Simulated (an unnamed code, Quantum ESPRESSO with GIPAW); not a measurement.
# CaCl2: from the crystal structure to its NMR spectrum

Wanted: NMR shieldings for each site of CaCl2.

Main program and level: Quantum ESPRESSO with GIPAW 8.0dev (patched build); DFT, PBEsol, plane-wave PAW (pslibrary 1.0.0 recipes), scalar-relativistic, GIPAW; a patched development version of the program.

This is a report of a sequence of runs, with most program output left out.

**1. Starting point**

Symmetry: Fm-3m, No. 225, cubic system. Conventional cell: a = 6.710 Å, b = 6.710 Å, c = 6.710 Å, α = 90.00°, β = 90.00°, γ = 90.00°. Nearest to Ca lie 8 Cl at 2.91 Å. Nearest to Cl lie 4 Ca at 2.91 Å. Farther neighbours and most contacts between anions are not listed.

The cell is a computed entry of the Materials Project; it need not be the form that is stable at ambient conditions.

**2. Self-consistent run**

The shielding is a linear response of the occupied states, which this run provides. It is converged far beyond what an energy needs, since the response uses the wavefunctions themselves. No empty states are asked for: the response is solved without them. The mesh has a spacing of 0.33 Å⁻¹ at most. The PAW files were made with ld1.x from the pslibrary 1.0.0 recipes, with GIPAW reconstruction switched on.

Contents of scf.in:

```
&control
  calculation = 'scf'
  prefix = 'x'
  outdir = './tmp/'
  pseudo_dir = './'
/
&system
  ibrav = 0
  nat = 3
  ntyp = 2
  ecutwfc = 55
  ecutrho = 330
  nbnd = 12
/
&electrons
  conv_thr = 1.0d-10
  mixing_beta = 0.7
  electron_maxstep = 100
/
ATOMIC_SPECIES
  Ca 40.078 Ca.pbesol-spn-kjpaw_psl.1.0.0-gipaw.UPF
  Cl 35.450 Cl.pbesol-n-kjpaw_psl.1.0.0-gipaw.UPF
CELL_PARAMETERS angstrom
  0.00000000 3.35497126 3.35497126
  3.35497126 0.00000000 3.35497126
  3.35497126 3.35497126 0.00000000
ATOMIC_POSITIONS crystal
  Ca 0.00000000 0.00000000 0.00000000
  Cl 0.75000000 0.75000000 0.75000000
  Cl 0.25000000 0.25000000 0.25000000
K_POINTS automatic
  5 5 5 0 0 0
```

Command:

```console
$ mpirun -np 4 pw.x -nk 4 -in scf.in > scf.out
```

The job ended after 17 s (4 MPI ranks of Arm Neoverse V1, shared host; peak memory 0.58 GiB; 67 s of CPU time).

It converged in 17 cycles to an estimated accuracy of 2e-11 Ry, on 10 irreducible k-points.

**3. GIPAW: job nmr**

The job finds the current that a weak uniform field induces (applied as a long wave, q_gipaw) and the field that this current makes at each nucleus. On atoms with p or d valence electrons much of the paramagnetic part arises close to the nucleus, where the PAW partial waves rebuild the true states. pawproj makes the reconstruction use the PAW data sets' own projectors.

Contents of nmr.in:

```
&inputgipaw
  job = 'nmr'
  prefix = 'x'
  tmp_dir = './tmp/'
  restart_mode = 'from_scratch'
  verbosity = 'low'
  q_gipaw = 0.01
  spline_ps = .true.
  conv_threshold = 1.0d-14
  use_nmr_macroscopic_shape = .false.
  pawproj(1) = .true.
  pawproj(2) = .true.
/
```

Command:

```console
$ mpirun -np 4 gipaw.x -in nmr.in > nmr.out
```

It took 96 s on 4 MPI ranks; peak memory 0.33 GiB.

The f-sum rule is met to 3.0e-4 of 26.3 (0.001 %). Converged shieldings require that this miss be small, but a small miss does not prove them.

From the symmetric part of each tensor, with principal values σ11 ≤ σ22 ≤ σ33: σ_iso is their mean, the span is σ33 − σ11 and the skew 3(σ_iso − σ22)/span. (gipaw.x prints an anisotropy in another convention.)

```tsv
site	atom no.	atoms in cell	σ_iso (ppm)	span (ppm)	skew
Ca	1	1	1101	0	-
Cl	2	2	658.4	0.0	-
```

The macroscopic shape term is switched off. For a spherical sample the valence susceptibility of this run would add about 9 ppm to every site, a rough estimate, since the susceptibility converges slowly and lacks part of the PAW terms. Differences within the crystal don't depend on it, but shieldings of different compounds can't be compared to better than a few ppm without it.

Ca and Cl sit on cubic site symmetry, where the tensor must be isotropic.

How the isotropic values are made up (ppm). The core part is that of the free atom's core; bare is the current of the smooth valence states; the last two are what the PAW spheres add to the diamagnetic and the paramagnetic current:

```tsv
site	core	bare	reconstruction, dia	reconstruction, para
Ca	1264.0	96.1	-3.5	-255.8
Cl	1049.9	55.0	-8.0	-438.5
```

The quadrupolar nuclei (43Ca and 35Cl) sit on sites where the field gradient vanishes by symmetry, so they have no quadrupolar coupling.

**4. Sites, surroundings and shifts**

A shielding is counted from the bare nucleus and a shift from a reference compound, with the opposite sign. A fitted line does better than one reference, as its slope takes up part of the functional's error.

To turn shieldings into shifts, lines fitted to measured solids are used. 43Ca: δ = (1119 − σ) / 1.205, zero at aqueous Ca2+, fitted to 4 measured values, from CaCrO4, Ca(OH)2, CaSO4·2H2O and CaO, with a scatter of 3.1 ppm r.m.s. (this compound left out), with σ taken with the shape term of a sphere (8.9 ppm here). Kinds of site that fitted badly were split off after the misses were seen, so the scatter is that of the points kept.

Covalently bonded atoms count as neighbours within 1.18 times the sum of their radii. Otherwise a cation's neighbours lie within 1.2 times its shortest bond (1.3 for large cations, each anion's radius taken off where they differ), and an anion's are the cations that count it.

```tsv
site	atom no.	atoms in cell	surroundings	bonds (Å)	δ_iso (ppm)
Ca	1	1	CaCl8	2.905	8
Cl	2	2	bound to Ca4	2.905	-
```

Simulated spectrum, 43Ca fast MAS, 11.7 T (33.6 MHz), lines broadened by 3 ppm; rigid lattice, with dipolar and J couplings and satellite transitions left out: a single narrow line at 8 ppm.

**5. Cost against result**

Each row names what was changed: another mesh tests the sampling of the zone; another functional shows how far the paramagnetic term hangs on the exchange-correlation form.

Changes of σ_iso (ppm) against the run above (PBEsol, cutoffs 55 and 330 Ry, mesh 5×5×5, 7.5 min). Times are CPU times of pw.x and gipaw.x together, on 4 MPI ranks of Arm Neoverse V1, shared host; on a shared host they are rough. A run is marked as doubtful where the f-sum miss passes 0.015 electrons, or that much for each three atoms in larger cells (with Tl, Pb, Hg, Bi or Sn a third of that, or a mesh spacing over 0.26 Å⁻¹), or where the susceptibility is unphysically large.

```tsv
run	CPU time	f-sum miss	Ca	Cl
mesh 6×6×6	12 min	6.0e-4	+0.1	+0.6
mesh 3×3×3 (marked)	3.6 min	0.028	-4.9	-26.1
BLYP	7.4 min	5.0e-4	+5.5	+14.9
LDA	6.8 min	3.0e-4	-20.7	-39.4
```

The largest move is -39.4 ppm, on Cl, from LDA.

**6. A run with a fault**

One more run, with a slip of the kind that is easily made.

scf.in, as its differences from that of step 2:

```diff
@@ -10,4 +10,4 @@
   ntyp = 2
-  ecutwfc = 55
-  ecutrho = 330
+  ecutwfc = 25
+  ecutrho = 280
   nbnd = 12
```

Command:

```console
$ mpirun -np 4 pw.x -nk 4 -in scf.in > scf.out
```

This SCF reached its threshold; then the response:

nmr.in is that of step 3.

Command:

```console
$ mpirun -np 4 gipaw.x -in nmr.in > nmr.out
```

Wall time 29 s (4 MPI ranks); peak memory 0.31 GiB.

The run ends without an error, but the fault (a cutoff far too low) moves σ_iso of Ca by +110.7 ppm (both without the shape term); the f-sum rule is missed by 0.14 electrons. Its numbers are not to be used. The PAW projectors and the first-order states are not held by so few waves.

**7. Outcome**

| Item | Value |
| --- | --- |
| 43Ca shift | 8 ppm |
| 35Cl shielding without shape term | 658.4 ppm |

43Ca has one site (CaCl8), with isotropic shift 8 ppm. Going to mesh 6×6×6 changes no isotropic shielding by more than 0.65 ppm, so the main run is converged in that respect. A higher cutoff was not carried through on these files. The largest change with the functional is 39.4 ppm in absolute shielding; part of that drops out once each functional has its own reference line. This build of gipaw.x prints that it is not audited and that its numbers are no references by themselves. It also reports spline_ps as false although the input sets it; why was not traced. pw.x warned of eigenvalues not converged in some cycles of 2 ground-state runs, which then met the threshold. 1 further run of this session failed or came with warnings and is not shown (1 ended with a warning from the program).

[Logs are printed without paths, hosts, clocks, repeated set-up lines and the standing remarks that a program may print on its own settings, such as how far it seeks lower states.]

[Hosts, paths, dates, database ids (printed as entryN), source tags and the programs' standing remarks are cut or masked in the printed files.]

[Where no reference line passes its bar on scatter, no shift is given, so a measured shift of this compound may stand uncompared.]
